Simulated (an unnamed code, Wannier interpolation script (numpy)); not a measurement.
# Tl: Hall response under strain, part 2 of 2

How sensitive is the Hall response of Tl to the lattice?

unnamed code; LDA, plane waves, spinors with spin–orbit coupling; Wannier interpolation.

So far. Step 6 (Wannier functions): The run wrote the overlaps, projections and energies for the next step. Step 8 (SCF on spinors, the unnamed code): The run, held to time reversal, converged; its Fermi energy lies at 9.43 eV on this program's zero.

## Step 9: Wannier functions

Level of this step: LDA plane-wave DFT on spinors with spin-orbit coupling, PAW potentials; Wannier functions (unnamed code).

The Wannier step is made anew for this run.

Trial orbitals: Tl 6s, Tl 6p and Tl 5d (36 spinor functions). The windows are counted from the Fermi energy of the run before: outer to 16.1 eV above it, frozen to 3.0 eV.

Contents of input.yaml:

```yaml
crystal:
  lattice:
    - [3.49022005, 0.0, 0.0]
    - [-1.74511002, 3.02261923, 0.0]
    - [0.0, 0.0, 5.57970653]
  atoms:
    - { symbol: Tl, position: [0.3333333333, 0.6666666667, 0.25] }
    - { symbol: Tl, position: [0.6666666667, 0.3333333333, 0.75] }
kpoints:
  mp_grid: { grid: [7, 7, 4] }
scf:
  occupations: { method: fermi_dirac, width: 0.05 }
  n_extra_bands: 12
  max_iter: 120
  lower_state_search: "off"
hamiltonian:
  xc: lda
magnetization:
  noncollinear: true
  spin_orbit: true
checkpoint:
  read: ck
output:
  wannier:
    kmesh: [5, 5, 3]
    projections:
      - { species: Tl, l: s, shell: 6 }
      - { species: Tl, l: p, shell: 6 }
      - { species: Tl, l: d, shell: 5 }
    seedname: w
    disentanglement: { window: [-4.05, 25.49], frozen_window: [-4.05, 12.43] }
```

Launch:

```console
dft run input.yaml --threads 4 --pin off --max-ram 9216MiB --backend cpu --events-out ev --progress --plain --runs-dir out
```

Numbers of over 12 decimals in the logs are rounded to 6 here.

The log of the run:

```text
[...]
Crystal: 2 atoms, lattice volume = 58.864 Å³
Basis set: ecut = 420 eV, 1117 PW (Γ)
Bands: 38, of which v1, the nominal top of the filled ones, is band 26 counted from 1 (25 counted from 0)
Symmetry: 24 space group operations + 24 with time reversal
[...]
k-points: 24 of 196
Projection manifold: j_resolved (fully-relativistic pseudo-atomic orbitals)
[...]
k-point 0: bands = [... 22 lower, 4.4816, 4.4816, 6.7561, 6.7561, 16.3215, 16.3215, 17.4449, 17.4449, ... 8 higher]
  k-point 1: bands = [... 22 lower, 2.8668, 2.8668, 9.0078, 9.0078, 16.1790, 16.1790, 16.5766, 16.5766, ... 8 higher]
  k-point 2: bands = [... 22 lower, 1.1374, 1.1374, 12.5875, 12.5875, 12.5875, 12.5875, 17.2945, 17.2945, ... 8 higher]
  k-point 23: bands = [... 22 lower, 5.0905, 5.0905, 8.4445, 8.4445, 8.6789, 8.6789, 10.3261, 10.3261, ... 8 higher]
[key lines of the parts left out:]
SCF converged after 3 iterations
Magnetization: |M| = 0.0000 μB,  M = (+0.0000, +0.0000, +0.0000) μB
Free energy (F): -22361.375306 eV
Fermi energy:    9.433333 eV
```

It took 9.7 s on 4 threads of Arm Neoverse V1, shared host; peak memory 0.55 GiB; 33 s of CPU time.

The run wrote the overlaps, projections and energies for the next step.

## Step 10: Interpolation on dense meshes

The script again builds its own model from the overlaps and sums it.

Contents of berry.in:

```
seed = w
model = projections
fermi_energy = 9.43330
temperature = 100
threads = 4
electrons = 26
meshes = 25 25 15  55 55 33  80 80 48
reduce_mesh = true
outer_window = -4.05 24.97
frozen_window = -4.05 12.43
subspace_iterations = 15
spread_steps = 150
start = atomic
broadening = 0.2
bands_file = bands.tsv
path = 0 0 0  0.5 9e-10 0  0.33333333 0.33333333 0  0 0 0  0 0 0.5  0.5 9e-10 0.5
check_window = 1.5
```

Launch:

```console
python berry.py berry.in
```

The log of the run:

```text
Wannier interpolation of Berry-phase quantities

 bands 56, functions 36, k-points 75 (5 5 3), neighbours 8
 states in the outer window: 40 to 54; frozen: 26 to 32
 subspace: Omega_I = 35.8790 A^2 after 15 iterations; least singular value of the projections 3.28e-01; spread descent 150 steps; share on the trial orbitals 0.9973
 total spread 45.0529 A^2
   n      centre (A)                     spread (A^2)
   1   -0.5028    2.4786    1.5721     1.6431
   2   -0.4749    2.4955    1.1939     1.6126
   3    2.2562    0.5388    4.3501     1.6370
   4    2.2231    0.5299    4.3854     1.6158
   5   -0.0245    2.3231    0.9520     1.3219
   6   -0.0389    2.3287    1.8448     1.3520
[...]
sums are averaged over 48 operations of the point group (24 with time reversal)
 Fermi level of the model for 26 electrons at 100 K: 9.4222 eV (-11 meV from the typed one)

 bands on the path within 1.5 eV of the Fermi level: miss against the run's own, r.m.s. 95.1 meV, largest 217 meV (330 levels)
 model ready after 23 s

 anomalous Hall conductivity at the Fermi level (S/cm)
   mesh            T = 0: yz          zx          xy    |  T: yz          zx          xy       seconds   points summed
   25   25   15          0.0         0.0         0.0  |         0.0         0.0         0.0       7.3      9375
   55   55   33          0.0         0.0         0.0  |         0.0         0.0         0.0       5.6      7200
   80   80   48          0.0         0.0         0.0  |         0.0         0.0         0.0      15.5     20250
 mesh 25 25 15: spin Hall z:xy x:yz y:zx    -553.1    -710.9    -830.2; orbital    1077.2    1145.5    1029.8; Nernst   0.000   0.000   0.000
 mesh 55 55 33: spin Hall z:xy x:yz y:zx    -587.0    -725.7    -834.5; orbital    1085.9    1147.2    1026.0; Nernst   0.000   0.000   0.000
 mesh 80 80 48: spin Hall z:xy x:yz y:zx    -573.7    -730.4    -835.5; orbital    1087.2    1149.6    1015.0; Nernst   0.000   0.000   0.000
 largest part removed by the averaging on the shifted mesh 25 25 15 (noise of model and mesh): ahc 4, shc 36, ohc 15

 at the Fermi level, T = 100 K: states below 26.001, density of states 0.788 /eV a cell
[...]
plasma energies xx yy zz (eV):    6.515    6.515    8.035
[...]
spin Hall conductivity ((hbar/e) S/cm); rows current, columns field
   x         0.0        0.0        0.0
             0.0        0.0     -730.4
             0.0      835.5        0.0
   y         0.0        0.0      730.4
             0.0        0.0        0.0
          -835.5        0.0        0.0
   z         0.0     -573.7        0.0
           573.7        0.0        0.0
             0.0        0.0        0.0
 orbital (atom-centred) Hall conductivity ((hbar/e) S/cm); rows current, columns field
   x         0.0        0.0        0.0
             0.0        0.0     1149.6
             0.0    -1015.0        0.0
   y         0.0        0.0    -1149.6
             0.0        0.0        0.0
          1015.0        0.0        0.0
   z         0.0     1087.2        0.0
         -1087.2        0.0        0.0
             0.0        0.0        0.0
[...]
done after 51 s
```

Wall time 52 s (4 threads); peak memory 0.4 GiB; 2.4 min of CPU time.

The model misses the run's bands near the Fermi energy by more than 50 meV r.m.s. or 400 meV, so its sums are not taken as properties.

This step gave:

| Property | Result |
| --- | --- |
| least singular value of the projections | 0.3276 |
| miss along the path near the Fermi energy, r.m.s. | 0.09508 eV |
| miss along the path near the Fermi energy, largest | 0.2172 eV |

## Step 11: What came out

```json
{
  "comparison": "none obtained"
}
```

Fewer than two runs gave values that stand (unstrained: the model missed its limits, volume strain -0.030: the model missed its limits and volume strain +0.030: the model missed its limits), so the series gives no comparison.

[Logs and program files are shortened in this print: banners, set-up blocks, solver, clock and traceback lines can be left out without a mark of their own.]

[Logs are printed without paths, hosts, clocks, repeated set-up lines and the standing remarks that a program may print on its own settings, such as how far it seeks lower states.]

[Hosts, paths, dates, database ids (printed as entryN), source tags and the programs' standing remarks are cut or masked in the printed files.]

[Where a cell is said to come from a database of computed structures, the database is the Materials Project.]

[Lattice constants of own cells that a recipe calls measured were typed without a cited source.]
